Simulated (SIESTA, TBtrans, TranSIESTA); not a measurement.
# Green-function transport: 1,3-propanediamine between two Au chains (relaxed at zero bias, lead layers held)

The experiment to be met: break-junction conductances of alkanediamines with 2 to 8 carbon atoms on gold decay with β = 0.91 ± 0.03 per methylene group (Single-molecule circuits with well-defined molecular conductance (2006), arXiv cond-mat/0603281). Which level of theory is enough for the transmission of 1,3-propanediamine between two Au chains (relaxed at zero bias, lead layers held)? The current runs along the third cell vector; the first and last atoms are layers of the leads.

Calculated with SIESTA 5.4.2, TranSIESTA 5.4.2 and TBtrans 5.4.2; PBE, numerical atomic orbitals (DZP), PseudoDojo norm-conserving files converted to PSML; other levels are named step by step, in the first sound run; inputs show where later runs differ.

## 1. The starting structure

The cell holds 25 atoms: 10 Au, 10 H, 2 N and 3 C. Cell: a = 9.466 Å, b = 9.000 Å, c = 32.037 Å, α = 90.0°, β = 90.0°, γ = 90.0°. Regions: left electrode layer, 3 atoms (3 Au); scattering region, 19 atoms (4 Au, 10 H, 2 N and 3 C); right electrode layer, 3 atoms (3 Au). Vacuum lies along a and b. The structure's axis is c.

## 2. Relaxing the channel

Contact distances set the coupling to the leads, so they are relaxed before any transport step; the lead layers are held so that they stay copies of the electrode cell.

RELAX.fdf

```
SystemLabel RELAX
NumberOfAtoms 25
NumberOfSpecies 4
%block ChemicalSpeciesLabel
  1 79 Au
  2 1 H
  3 7 N
  4 6 C
%endblock ChemicalSpeciesLabel
LatticeConstant 1.0 Ang
%block LatticeVectors
  9.466413 0.000000 0.000000
  0.000000 9.000000 0.000000
  0.000000 0.000000 32.036877
%endblock LatticeVectors
AtomicCoordinatesFormat Ang
%block AtomicCoordinatesAndAtomicSpecies
  4.733207 4.500000 1.300000 1
  4.733207 4.500000 3.900000 1
  4.733207 4.500000 6.500000 1
  4.733207 4.500000 9.100000 1
  4.733207 4.500000 11.700000 1
  3.338071 3.685817 13.550637 2
  3.338067 5.314173 13.550640 2
  3.951644 4.499997 13.551826 3
  5.419219 3.617738 14.747243 2
  5.419215 5.382258 14.747245 2
  4.770064 4.499996 14.760023 4
  3.250003 3.616951 16.018438 2
  3.250000 5.383034 16.018438 2
  3.902105 4.499994 16.018438 4
  4.770065 4.499995 17.276853 4
  5.419217 5.382256 17.289631 2
  5.419218 3.617736 17.289634 2
  3.951644 4.499997 18.485051 3
  3.338069 5.314175 18.486237 2
  3.338069 3.685819 18.486240 2
  4.733207 4.500000 20.336877 1
  4.733207 4.500000 22.936877 1
  4.733207 4.500000 25.536877 1
  4.733207 4.500000 28.136877 1
  4.733207 4.500000 30.736877 1
%endblock AtomicCoordinatesAndAtomicSpecies
XC.Functional GGA
XC.Authors PBE
PAO.BasisSize DZP
PAO.EnergyShift 0.01 Ry
PAO.SplitNorm 0.15
Mesh.Cutoff 300 Ry
ElectronicTemperature 800 K
Spin non-polarized
MaxSCFIterations 100
SCF.MustConverge false
SCF.DM.Tolerance 0.0002
SCF.H.Tolerance 0.002 eV
SCF.Mixer.Method Pulay
SCF.Mixer.Weight 0.1
SCF.Mixer.History 10
WriteMullikenPop 1
%block kgrid.MonkhorstPack
  1 0 0 0.0
  0 1 0 0.0
  0 0 3 0.0
%endblock kgrid.MonkhorstPack
MD.TypeOfRun Broyden
MD.Steps 40
MD.MaxForceTol 0.05 eV/Ang
MD.MaxDispl 0.15 Ang
Geometry.Must.Converge false
WriteForces true
WriteMDXmol true
%block Geometry.Constraints
  atom [1 -- 3]
  atom [23 -- 25]
%endblock Geometry.Constraints
```

Launch:

```sh
$ OMP_NUM_THREADS=1 mpirun -n 4 siesta RELAX.fdf > relax.out
```

The log of the run:

```text
[set-up: chosen lines alone; mixer, timer, moment and ruler lines and repeats of a warning are left out throughout]
                           *  WELCOME TO SIESTA  *
reinit: Reading from file RELAX.fdf
reinit: System Label: RELAX
Semicore shell(s) with  8 electrons included in the valence for Au
%block PAO.Basis                 # Define Basis set
# WARNING: This information might be incomplete!
Au                    5                    # Species label, number of l-shells
 n=5   0   1                         # n, l, Nzeta
   2.437
   1.000
 n=6   0   2                         # n, l, Nzeta
   6.130      4.444
   1.000      1.000
 n=5   1   1                         # n, l, Nzeta
   2.867
   1.000
 n=6   1   1                         # n, l, Nzeta
   6.130
   1.000
 n=5   2   2                         # n, l, Nzeta
   4.668      3.122
   1.000      1.000
H                     1                    # Species label, number of l-shells
 n=1   0   2 P   1                   # n, l, Nzeta, Polarization, NzetaPol
   5.233      3.529
   1.000      1.000
N                     2                    # Species label, number of l-shells
 n=2   0   2                         # n, l, Nzeta
   3.944      2.617
   1.000      1.000
 n=2   1   2 P   1                   # n, l, Nzeta, Polarization, NzetaPol
   4.781      3.167
   1.000      1.000
C                     2                    # Species label, number of l-shells
 n=2   0   2                         # n, l, Nzeta
   4.484      3.048
   1.000      1.000
 n=2   1   2 P   1                   # n, l, Nzeta, Polarization, NzetaPol
   5.436      3.692
   1.000      1.000
%endblock PAO.Basis
siesta: System type = chain
initatomlists: Number of atoms, orbitals, and projectors:     25   305   340
redata: Spin configuration                          = none
redata: Mesh Cutoff                                 =   300.0000 Ry
redata: Max. number of SCF Iter                     =      100
Total number of electrons:   222.000000
siesta: k-grid: Number of k-points = 2
  [ 1 -- 3 ]
  [ 23 -- 25 ]
                        Begin Broyden opt. move =      0
Attempting to read DM from file... Failed...
InitMesh: MESH = 100 x 96 x 360 = 3456000
InitMesh: Mesh cutoff (required, used) =   300.000   308.412 Ry
[...]
iscf     Eharris(eV)        E_KS(eV)     FreeEng(eV)     dDmax    Ef(eV) dHmax(eV)
   scf:    1   -41343.651693   -41447.221316   -41447.457699  2.895436 -1.179911 19.986356
   scf:    2   -41497.820503   -41476.556607   -41476.814435  0.602130 -2.277207 16.926397
   scf:    3   -41495.985843   -41491.039189   -41491.250367  0.565456 -2.891238 14.204608
   scf:    4   -41507.391610   -41503.589043   -41503.774530  1.047349 -4.146884  2.156846
   scf:    5   -41504.482100   -41504.108085   -41504.238861  0.165187 -4.239719  1.368104
   scf:    6   -41504.405129   -41504.311768   -41504.453877  0.074867 -4.169960  0.402704
   scf:    7   -41504.345926   -41504.330134   -41504.477990  0.020461 -4.136498  0.221729
   scf:    8   -41504.342972   -41504.341834   -41504.495461  0.036593 -4.084876  0.217744
   scf:    9   -41504.323560   -41504.339055   -41504.496038  0.024150 -4.081129  0.287561
   scf:   10   -41504.348284   -41504.345906   -41504.500008  0.011319 -4.084603  0.053168
   scf:   11   -41504.344064   -41504.345059   -41504.500200  0.002893 -4.083025  0.033953
   scf:   12   -41504.342322   -41504.343778   -41504.500086  0.002315 -4.081163  0.072269
[... 127 or more further cycles, with the geometry moves between them ...]
   scf:    6   -41504.806723   -41504.806717   -41504.971556  0.000653 -4.185266  0.004289
   scf:    7   -41504.806597   -41504.806658   -41504.971558  0.000308 -4.185283  0.002070
   scf:    8   -41504.806655   -41504.806657   -41504.971560  0.000145 -4.185521  0.000560
SCF Convergence by DM+H criterion
max |DM_out - DM_in|         :     0.0001447329
max |H_out - H_in|      (eV) :     0.0005596108
SCF cycle converged after 8 iterations
[...]
siesta: E_KS(eV) =           -41504.8067
[...]
Max    0.106522    constrained
[...]
Begin Broyden opt. move =     15
[...]
InitMesh: MESH = 100 x 96 x 360 = 3456000
InitMesh: Mesh cutoff (required, used) =   300.000   308.412 Ry
[...]
iscf     Eharris(eV)        E_KS(eV)     FreeEng(eV)     dDmax    Ef(eV) dHmax(eV)
   scf:    1   -41504.694552   -41504.785935   -41504.961485  0.031089 -4.177876  0.352206
   scf:    2   -41500.967150   -41503.566032   -41503.697076  0.153093 -4.257782  4.509918
   scf:    3   -41504.847420   -41504.800401   -41504.970176  0.144893 -4.189110  0.093679
   scf:    4   -41504.798882   -41504.799944   -41504.970192  0.008456 -4.190626  0.071074
   scf:    5   -41504.800464   -41504.800324   -41504.970493  0.004062 -4.192346  0.047003
   scf:    6   -41504.801167   -41504.800796   -41504.970603  0.002005 -4.193174  0.010902
   scf:    7   -41504.800216   -41504.800513   -41504.970627  0.001061 -4.193735  0.005922
   scf:    8   -41504.800705   -41504.800611   -41504.970636  0.000309 -4.194312  0.001752
   scf:    9   -41504.800578   -41504.800595   -41504.970636  0.000167 -4.194379  0.000756
SCF Convergence by DM+H criterion
max |DM_out - DM_in|         :     0.0001672489
max |H_out - H_in|      (eV) :     0.0007556374
SCF cycle converged after 9 iterations
[...]
siesta: E_KS(eV) =           -41504.8006
[...]
Max    0.045927    constrained
[...]
outcoor: Relaxed atomic coordinates (Ang):
[...]
siesta: Final energy (eV):
siesta:  Band Struct. =   -6786.511762
siesta:       Kinetic =   12516.929281
siesta:       Hartree =   31574.384500
siesta:         Edftu =       0.000000
siesta:       Eso     =       0.000000
siesta:    Ext. field =       0.000000
siesta:         Exch. =   -7088.256131
siesta:         Corr. =    -436.645056
siesta:     Bulk bias =       0.000000
siesta:   Exch.-corr. =   -7524.901187
siesta:  Ion-electron =  -76868.216136
siesta:       Ion-ion =   -1202.997054
siesta:       Ekinion =       0.000000
siesta: D3 dispersion =       0.000000
siesta:         Total =  -41504.800595
siesta:         Fermi =      -4.194379
siesta: Atomic forces (eV/Ang):
siesta:      1   -0.040666   -0.000013   -0.123422
siesta:      2    0.032454    0.000008    0.142620
siesta:      3    0.123744    0.000050   -0.752637
siesta:      4   -0.041855   -0.000025    0.003601
siesta:      5   -0.017242   -0.000155   -0.010653
siesta:      6   -0.033604   -0.006053   -0.003104
siesta:      7   -0.020624   -0.013412   -0.004284
siesta:      8   -0.045927    0.022141   -0.004304
siesta:      9   -0.007898    0.027550   -0.023439
siesta:     10   -0.006050   -0.023006   -0.024902
siesta:     11   -0.003554   -0.007836   -0.018088
siesta:     12    0.043186    0.009845   -0.000153
siesta:     13    0.043500   -0.010918    0.000032
siesta:     14    0.017946    0.002211   -0.000150
siesta:     15   -0.004050   -0.003072    0.018339
siesta:     16   -0.006472   -0.024063    0.024440
siesta:     17   -0.007249    0.025884    0.023969
siesta:     18   -0.045100    0.007764    0.004531
siesta:     19   -0.025066   -0.006609    0.003825
siesta:     20   -0.029612   -0.000216    0.003368
siesta:     21   -0.017326   -0.000039    0.011212
siesta:     22   -0.041808   -0.000012   -0.004090
siesta:     23    0.123713    0.000018    0.752549
siesta:     24    0.032457    0.000007   -0.142627
siesta:     25   -0.040662   -0.000007    0.123383
siesta: ----------------------------------------
siesta:    Tot   -0.017766    0.000039    0.000017
[...]
WARNING: BASIS_ENTHALPY and BASIS_HARRIS_ENTHALPY files are deprecated. They will be removed in future releases.
[...]
Mulliken Atomic Populations:
Atom #   charge [q] valence [e]  Species
     1    -0.014415   19.014415  Au
     2    -0.011331   19.011331  Au
     3    -0.016241   19.016241  Au
     4    -0.149784   19.149784  Au
     5    -0.026100   19.026100  Au
     6    -0.085297    1.085297  H
     7    -0.085127    1.085127  H
     8     0.325638    4.674362  N
     9    -0.155563    1.155563  H
    10    -0.155580    1.155580  H
    11     0.358567    3.641433  C
    12    -0.180169    1.180169  H
    13    -0.180173    1.180173  H
    14     0.390789    3.609211  C
    15     0.358570    3.641430  C
    16    -0.155575    1.155575  H
    17    -0.155568    1.155568  H
    18     0.325649    4.674351  N
    19    -0.085187    1.085187  H
    20    -0.085247    1.085247  H
    21    -0.026101   19.026101  Au
    22    -0.149786   19.149786  Au
    23    -0.016240   19.016240  Au
    24    -0.011321   19.011321  Au
    25    -0.014408   19.014408  Au
--------------------
 Total    -0.000000
[...]
Job completed
Job completed
```

Run time: 2.4 min. Hardware: 4 MPI ranks of Arm Neoverse V2, shared host; peak memory 1.2 GiB.

Step by step:

| step | energy less that of the first step (eV) |
| --- | --- |
| 1 | 0.0000 |
| 2 | -0.3050 |
| 3 | -0.3648 |
| 4 | -0.3984 |
| 5 | -0.4194 |
| 6 | -0.4366 |
| 7 | -0.4454 |
| 8 | -0.4521 |
| 9 | -0.4556 |
| 10 | -0.4699 |
| 11 | -0.4681 |
| 12 | -0.4651 |
| 13 | -0.4639 |
| 14 | -0.4634 |
| 15 | -0.4622 |

The atoms that moved most (Å):

| atom | dx | dy | dz | length |
| --- | --- | --- | --- | --- |
| Au5 | 0.022 | 0.000 | -0.150 | 0.152 |
| Au21 | 0.022 | 0.000 | 0.150 | 0.152 |
| H9 | 0.016 | -0.015 | -0.060 | 0.064 |
| H10 | 0.016 | 0.015 | -0.060 | 0.064 |
| H17 | 0.016 | -0.015 | 0.060 | 0.064 |
| H16 | 0.016 | 0.015 | 0.060 | 0.064 |
| H7 | -0.040 | 0.018 | -0.027 | 0.051 |
| H19 | -0.040 | 0.018 | 0.027 | 0.051 |

Final coordinates:

```xyz
25
Lattice="9.4664 0.0000 0.0000 0.0000 9.0000 0.0000 0.0000 0.0000 32.0369" Properties=species:S:1:pos:R:3
Au    4.7332    4.5000    1.3000
Au    4.7332    4.5000    3.9000
Au    4.7332    4.5000    6.5000
Au    4.7497    4.5000    9.0537
Au    4.7554    4.5000   11.5497
H     3.2987    3.6682   13.5235
H     3.2986    5.3320   13.5235
N     3.9166    4.4998   13.5336
H     5.4349    3.6028   14.6868
H     5.4349    5.3972   14.6868
C     4.7704    4.5001   14.7384
H     3.2523    3.6044   16.0184
H     3.2523    5.3956   16.0184
C     3.9290    4.5000   16.0184
C     4.7704    4.5000   17.2985
H     5.4349    5.3972   17.3501
H     5.4349    3.6028   17.3501
N     3.9165    4.4999   18.5032
H     3.2986    5.3319   18.5133
H     3.2986    3.6681   18.5133
Au    4.7554    4.5000   20.4872
Au    4.7497    4.5000   22.9832
Au    4.7332    4.5000   25.5369
Au    4.7332    4.5000   28.1369
Au    4.7332    4.5000   30.7369
```

This step gave:

| Item | Value |
| --- | --- |
| free energy | -41504.9706 eV |
| Fermi energy | -4.194 eV |
| orbitals | 305 |
| largest force component on a free atom | 0.04593 eV/Å |
| geometry steps | 16 |

The path lists 15 of the run's 16 geometries; the energy of the last one is missing from the table. From the first geometry to the last the energy changes by -0.456 eV.

## 3. The electrode

This step: PBE, numerical atomic orbitals (DZP), PseudoDojo norm-conserving files converted to PSML; periodic bulk run (SIESTA 5.4.2).

System of this step: principal layer of the lead. The cell holds 3 atoms: 3 Au. Cell: a = 9.466 Å, b = 9.000 Å, c = 7.800 Å, α = 90.0°, β = 90.0°, γ = 90.0°. Vacuum lies along a and b. The structure's axis is c.

The half-infinite leads enter through self-energies, which come from the Hamiltonian of one bulk principal layer. This run also gives the lead's Fermi level, to which the junction is matched.

ELEC.fdf

```
SystemLabel ELEC
NumberOfAtoms 3
NumberOfSpecies 4
%block ChemicalSpeciesLabel
  1 79 Au
  2 1 H
  3 7 N
  4 6 C
%endblock ChemicalSpeciesLabel
LatticeConstant 1.0 Ang
%block LatticeVectors
  9.466413 0.000000 0.000000
  0.000000 9.000000 0.000000
  0.000000 0.000000 7.800000
%endblock LatticeVectors
AtomicCoordinatesFormat Ang
%block AtomicCoordinatesAndAtomicSpecies
  4.733207 4.500000 1.300000 1
  4.733207 4.500000 3.900000 1
  4.733207 4.500000 6.500000 1
%endblock AtomicCoordinatesAndAtomicSpecies
XC.Functional GGA
XC.Authors PBE
PAO.BasisSize DZP
PAO.EnergyShift 0.01 Ry
PAO.SplitNorm 0.15
Mesh.Cutoff 300 Ry
ElectronicTemperature 300 K
Spin non-polarized
MaxSCFIterations 200
SCF.MustConverge true
SCF.DM.Tolerance 0.0001
SCF.H.Tolerance 0.001 eV
SCF.Mixer.Method Pulay
SCF.Mixer.Weight 0.1
SCF.Mixer.History 10
WriteMullikenPop 1
%block kgrid.MonkhorstPack
  1 0 0 0.0
  0 1 0 0.0
  0 0 40 0.0
%endblock kgrid.MonkhorstPack
Diag.ParallelOverK true
TS.HS.Save true
TS.DE.Save true
```

Launch:

```sh
$ OMP_NUM_THREADS=1 mpirun -n 4 siesta ELEC.fdf > dzp.lead.out
```

The log of the run:

```text
[set-up: chosen lines alone; mixer, timer, moment and ruler lines and repeats of a warning are left out throughout]
                           *  WELCOME TO SIESTA  *
reinit: Reading from file ELEC.fdf
reinit: System Label: ELEC
Semicore shell(s) with  8 electrons included in the valence for Au
%block PAO.Basis                 # Define Basis set
# WARNING: This information might be incomplete!
Au                    5                    # Species label, number of l-shells
 n=5   0   1                         # n, l, Nzeta
   2.437
   1.000
 n=6   0   2                         # n, l, Nzeta
   6.130      4.444
   1.000      1.000
 n=5   1   1                         # n, l, Nzeta
   2.867
   1.000
 n=6   1   1                         # n, l, Nzeta
   6.130
   1.000
 n=5   2   2                         # n, l, Nzeta
   4.668      3.122
   1.000      1.000
H                     1                    # Species label, number of l-shells
 n=1   0   2 P   1                   # n, l, Nzeta, Polarization, NzetaPol
   5.233      3.529
   1.000      1.000
N                     2                    # Species label, number of l-shells
 n=2   0   2                         # n, l, Nzeta
   3.944      2.617
   1.000      1.000
 n=2   1   2 P   1                   # n, l, Nzeta, Polarization, NzetaPol
   4.781      3.167
   1.000      1.000
C                     2                    # Species label, number of l-shells
 n=2   0   2                         # n, l, Nzeta
   4.484      3.048
   1.000      1.000
 n=2   1   2 P   1                   # n, l, Nzeta, Polarization, NzetaPol
   5.436      3.692
   1.000      1.000
%endblock PAO.Basis
siesta: System type = chain
initatomlists: Number of atoms, orbitals, and projectors:      3    57    75
redata: Spin configuration                          = none
redata: Mesh Cutoff                                 =   300.0000 Ry
redata: Max. number of SCF Iter                     =      200
Total number of electrons:    57.000000
siesta: k-grid: Number of k-points = 21
Attempting to read DM from file... Failed...
InitMesh: MESH = 100 x 96 x 90 = 864000
InitMesh: Mesh cutoff (required, used) =   300.000   308.412 Ry
[...]
iscf     Eharris(eV)        E_KS(eV)     FreeEng(eV)     dDmax    Ef(eV) dHmax(eV)
   scf:    1   -12036.651903   -12069.793401   -12069.800908  2.848798 -1.172446 18.677572
   scf:    2   -12085.591318   -12078.174143   -12078.185577  0.502006 -2.373609 13.229526
   scf:    3   -12088.148775   -12086.634018   -12086.642643  1.531273 -5.355612  0.904515
   scf:    4   -12086.680083   -12086.687253   -12086.703126  0.134634 -5.126348  0.357353
   scf:    5   -12086.693671   -12086.691709   -12086.707083  0.034870 -5.239770  0.045894
   scf:    6   -12086.691659   -12086.691684   -12086.707087  0.000490 -5.242881  0.051257
   scf:    7   -12086.691265   -12086.691560   -12086.707254  0.008846 -5.232262  0.012822
   scf:    8   -12086.691627   -12086.691595   -12086.707261  0.001054 -5.234366  0.005271
mix: Pulay -- inversion failed, > SVD [rank/size] 4 / 7
   scf:    9   -12086.691618   -12086.691606   -12086.707262  0.000303 -5.234881  0.002651
   scf:   10   -12086.691608   -12086.691607   -12086.707262  0.000037 -5.234945  0.002389
   scf:   11   -12086.691610   -12086.691609   -12086.707262  0.000042 -5.235016  0.002076
   scf:   12   -12086.691617   -12086.691613   -12086.707263  0.000133 -5.235195  0.001103
   scf:   13   -12086.691621   -12086.691617   -12086.707263  0.000147 -5.235488  0.000017
   scf:   14   -12086.691617   -12086.691617   -12086.707263  0.000001 -5.235485  0.000007
SCF Convergence by DM+H criterion
max |DM_out - DM_in|         :     0.0000014536
max |H_out - H_in|      (eV) :     0.0000069761
SCF cycle converged after 14 iterations
[...]
siesta: E_KS(eV) =           -12086.6916
[...]
Max    0.000001    constrained
[...]
siesta: Final energy (eV):
siesta:  Band Struct. =   -1936.370213
siesta:       Kinetic =    3495.392362
siesta:       Hartree =    8693.783176
siesta:         Edftu =       0.000000
siesta:       Eso     =       0.000000
siesta:    Ext. field =       0.000000
siesta:         Exch. =   -2005.524647
siesta:         Corr. =    -120.420159
siesta:     Bulk bias =       0.000000
siesta:   Exch.-corr. =   -2125.944806
siesta:  Ion-electron =  -21294.568064
siesta:       Ion-ion =    -855.354285
siesta:       Ekinion =       0.000000
siesta: D3 dispersion =       0.000000
siesta:         Total =  -12086.691617
siesta:         Fermi =      -5.235485
[...]
WARNING: BASIS_ENTHALPY and BASIS_HARRIS_ENTHALPY files are deprecated. They will be removed in future releases.
[...]
Mulliken Atomic Populations:
Atom #   charge [q] valence [e]  Species
     1     0.000000   19.000000  Au
     2     0.000000   19.000000  Au
     3    -0.000000   19.000000  Au
--------------------
 Total     0.000000
[...]
Job completed
Job completed
```

Run time: 4.1 s. Hardware: 4 MPI ranks; peak memory 0.78 GiB.

Numbers from this step:

- free energy: -12086.7073 eV
- Fermi energy: -5.235 eV
- orbitals: 57
- largest coupling past the next principal layer: 0 eV

SIESTA lists orbital radii in bohr. The longest on the lead's atoms, 6.13 bohr, is 3.24 Å, so two such orbitals overlap up to 6.49 Å; the nearest atoms of layers two apart are 10.40 Å apart. The projectors of the pseudopotentials let the Hamiltonian reach a little farther than the overlap.

The open system couples each principal layer to its neighbours alone. The stored Hamiltonian has no element past the next layer.

(Part 1 of 5 ends here.)

[Logs are printed without paths, hosts, clocks, repeated set-up lines and the standing remarks that a program may print on its own settings, such as how far it seeks lower states.]

[Hosts, paths, dates, database ids (printed as entryN), source tags and the programs' standing remarks are cut or masked in the printed files.]

[The hand estimate by Mott's formula is printed only where it lies within 25 % of the full integral.]
